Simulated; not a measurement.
**Predicting a coupling of CaCr2O4 from a short series in U**

How does one exchange coupling of CaCr2O4 follow the Hubbard U? One row of the series is withheld as a test of the fit.

Calculated with an electronic-structure code; PBEsol with U = 3.5 eV on Cr d; plane-wave spin-polarised DFT, collinear, default PAW files, exchange couplings from one run's states.

In doubt: couplings from runs with rigid moments are approximate, which bears on exchange couplings and what follows from them; warnings of the run leave room for a lower electronic state (in some of the runs), so energies may not be the lowest and differences between runs may mislead.

## (1) The starting structure

The structure is orthorhombic, space group Pmmn (No. 59). The conventional cell has a = 5.836 Å, b = 11.059 Å, c = 5.114 Å, α = 90.00°, β = 90.00°, γ = 90.00°. Nearest to Ca lie 6 O at 2.34 to 2.42 Å. Nearest to Ca lie 6 O at 2.29 to 2.45 Å. Nearest to Cr lie 6 O at 1.95 to 2.04 Å. Nearest to Cr lie 6 O at 1.97 to 2.01 Å. Nearest to O lie 3 Cr at 1.95 to 1.97 Å and 1 Ca at 2.34 Å. Nearest to O lie 3 Cr at 1.99 to 2.00 Å and 1 Ca at 2.29 Å. Farther neighbours and most contacts between anions are not listed.

## (2) The reference run

The input, input.yaml:

```yaml
crystal:
  lattice:
    - [5.836, 0.0, 0.0]
    - [0.0, 11.059, 0.0]
    - [0.0, 0.0, 5.114]
  atoms:
    - { symbol: Ca, position: [0.5, 0.0, 0.8519] }
    - { symbol: Ca, position: [0.0, 0.5, 0.1481] }
    - { symbol: Ca, position: [0.5, 0.5, 0.5352] }
    - { symbol: Ca, position: [0.0, 0.0, 0.4648] }
    - { symbol: Cr, position: [0.0, 0.2578, 0.5058], spin: 2.4 }
    - { symbol: Cr, position: [0.0, 0.7422, 0.5058], spin: -2.4 }
    - { symbol: Cr, position: [0.5, 0.7578, 0.4942], spin: 2.4 }
    - { symbol: Cr, position: [0.5, 0.2422, 0.4942], spin: -2.4 }
    - { symbol: Cr, position: [0.25, 0.25, 0.0], spin: -2.4 }
    - { symbol: Cr, position: [0.75, 0.75, 0.0], spin: -2.4 }
    - { symbol: Cr, position: [0.25, 0.75, 0.0], spin: 2.4 }
    - { symbol: Cr, position: [0.75, 0.25, 0.0], spin: 2.4 }
    - { symbol: O, position: [0.0, 0.344, 0.838] }
    - { symbol: O, position: [0.0, 0.656, 0.838] }
    - { symbol: O, position: [0.5, 0.844, 0.162] }
    - { symbol: O, position: [0.5, 0.156, 0.162] }
    - { symbol: O, position: [0.0, 0.159, 0.179] }
    - { symbol: O, position: [0.0, 0.841, 0.179] }
    - { symbol: O, position: [0.5, 0.659, 0.821] }
    - { symbol: O, position: [0.5, 0.341, 0.821] }
    - { symbol: O, position: [0.247, 0.152, 0.67] }
    - { symbol: O, position: [0.753, 0.848, 0.67] }
    - { symbol: O, position: [0.253, 0.652, 0.33] }
    - { symbol: O, position: [0.747, 0.348, 0.33] }
    - { symbol: O, position: [0.253, 0.348, 0.33] }
    - { symbol: O, position: [0.747, 0.652, 0.33] }
    - { symbol: O, position: [0.247, 0.848, 0.67] }
    - { symbol: O, position: [0.753, 0.152, 0.67] }
magnetization:
  spin_polarized: true
kpoints:
  mp_grid: { grid: [4, 2, 6] }
  band_path:
    path:
      - [0.0, 0.0, 0.0]
      - [0.5, 0.0, 0.0]
      - [0.5, 0.5, 0.0]
      - [0.0, 0.0, 0.0]
      - [0.0, 0.0, 0.5]
      - [0.5, 0.5, 0.5]
      - [0.0, 0.5, 0.0]
    npoints: 11
hamiltonian:
  xc: pbesol
  hubbard:
    sites: [{ species: Cr, l: d, u_eff: 3.5, starting_ns: occupation_matrices }]
    projectors: ortho-atomic
scf:
  occupations: { method: fermi_dirac, width: 0.02 }
  lower_state_search: "off"
output:
  write_bands: true
  eigenstates:
    nscf_kmesh: { grid: [6, 4, 6] }
    top_band: c186
    exchange_couplings: { magnetic: [{ species: Cr }], moments: rigid }
checkpoint:
  read: ground.run
```

On the command line:

```
$ dft run input.yaml --threads 32 --pin off --max-ram 92160MiB --backend cuda --events-out ev --progress --plain --runs-dir out --max-vram 78GiB
```

Numbers of over 12 decimals in the logs are rounded to 6 here.

What it wrote:

```text
Warning: checkpoint.read: this deck types DFT+U occupations (hamiltonian.hubbard.sites[].starting_ns) that are not shown to be those of the saved run. The run lays them and its moments on the saved charge alone, without the saved matrices and orbitals. Where it can, it adopts starting moments for atoms that the deck gives none. It can end on another state than the saved one. A deck that types no starting_ns takes the saved state as far as its other differences allow
[...]
k-point 23 ↓: bands = ["-62.7966", "-62.7966", "-62.5341", "-62.5341", "-59.8198", "-59.8198", "-59.5546", "-59.5546", "-34.3066", "-34.3066", "-34.2823", "-34.2823", "-34.2159", "-34.2159", "-34.0482", "-34.0481", "-34.0190", "-34.0190", "-33.9366", "-33.9365", "-31.4094", "-31.4094", "-31.3962", "-31.3962", "-31.2606", "-31.2606", "-31.1669", "-31.1668", "-31.1252", "-31.1252", "-30.9581", "-30.9578", "-29.5772", [...]
Occupation matrices written to <dir>
[key lines of the parts left out:]
SCF converged after 13 iterations
```

Elapsed: 22 s, on 1 × NVIDIA GB200 with 32 threads of Arm Neoverse V2, shared host; peak memory 4.7 GiB.

The state is antiferromagnetic, the couplings are taken by the formula for rigid moments, and E = −Σ J_ij e_i·e_j over ordered pairs of unit vectors. The series follows the Cr–Cr pairs at 2.92 Å that are the strongest in this run (other pairs at that distance have -2.57 to -1.55 meV and are not followed). The other runs read the same saved state with another U_eff and converge it again.

## (3) The series

| U (eV) | J (meV) | mean-field temperature (K) | largest moment (μB) | cheapest rotation on the mesh | gap |
| --- | --- | --- | --- | --- | --- |
| 0 | -13.87 | 240 | 2.26 | negative | open |
| 2.1 | ? | ? | ? | ? | ? |
| 3.5 | -5.098 | 87.1 | 2.41 | negative | open |
| 4.9 | -3.315 | 62.7 | 2.45 | negative | open |

The cheapest rotation is the lowest energy of a small turn of the moments; a negative one marks a state that is not the lowest by its couplings. Wanted: J at U = 2.1 eV.

## (4) The fit

As a first guess: antiferromagnetic exchange by virtual hops, direct or through an anion, goes as t²/(U + Δ) in its simplest form, with a hopping t and an offset Δ that U does not change. Then 1/|J| is a straight line in U: 1/|J| = a + b U.

| x = U | y = 1/\|J\| | x − x̄ | y − ȳ | fit |
| --- | --- | --- | --- | --- |
| 0 | 0.07210 | -2.80 | -0.118 | 0.06493 |
| 3.5 | 0.1962 | 0.700 | 0.00618 | 0.2212 |
| 4.9 | 0.3017 | 2.1 | 0.112 | 0.2837 |

With x̄ = 2.800 and ȳ = 0.1900, least squares gives b = Σ(x − x̄)(y − ȳ)/Σ(x − x̄)² = 0.04466 and a = ȳ − b x̄ = 0.06493. At x = 2.1 the line gives y = 0.1587, so J = -6.30 meV.

## (5) Outcome

```yaml
j_predicted_by_the_fit: -6.30 meV
j_of_the_withheld_run: -7.66 meV
mean_field_temperature_of_the_withheld_run: 128 K
largest_moment_of_the_withheld_run: 2.37 μB
its_cheapest_rotation_and_gap: negative, open
```

**Reading.** The fit predicts -6.30 meV, and the withheld run gave -7.66 meV: a miss of 18 %. The line holds the rows used within 12 % of J, so the simple law is only rough over this range. No offset Δ is read from this fit. In 4 of the 4 runs the program gave no Tyablikov temperature (state not lowest). In every row the state is not the lowest by its own couplings, so another order may lie lower. Where the cheapest rotation is negative the state is not the lowest by its own couplings, or nearly so, and the mean-field temperature can be that of another order; the fit is made on J alone.

What this leaves open: Leaving out the upper third of the empty bands moves the rigid couplings by up to 4.0 % in these runs, a measure of how firm the rows are. Couplings at rigid moments can miss size and sign. Temperatures are mean-field values for classical spins, which lie above the model's own transition. Against total energies, these couplings put the other orders at 0.21 meV («antiferro ++−−−−++», self-consistent 0.23), 4.5 meV («antiferro ++−−−++−», self-consistent 5.2), 7.9 meV («antiferro +−−−+−++», self-consistent 8.8) and 20 meV («ferro ++++++++», self-consistent 24) a magnetic atom above «antiferro +−+−−−++» (free energies at a smearing of 0.02 eV; pairs out to 6.2 Å, the last 1 Å of which moves the sums by up to 2.7 meV; q in fractions of the reciprocal vectors of the smallest cell). The cell is a database entry; whether it is the phase that this substance takes at low temperature was not checked, so the results belong to this structure alone. The program's own search for lower states was off in the run that this rests on.

[Logs and program files are shortened in this print: banners, set-up blocks, solver, clock and traceback lines can be left out without a mark of their own.]

[Logs are printed without paths, hosts, clocks, repeated set-up lines and the standing remarks that a program may print on its own settings, such as how far it seeks lower states.]

[Hosts, paths, dates, database ids (printed as entryN), source tags and the programs' standing remarks are cut or masked in the printed files.]

[Where a cell is said to come from a database of computed structures, the database is the Materials Project.]
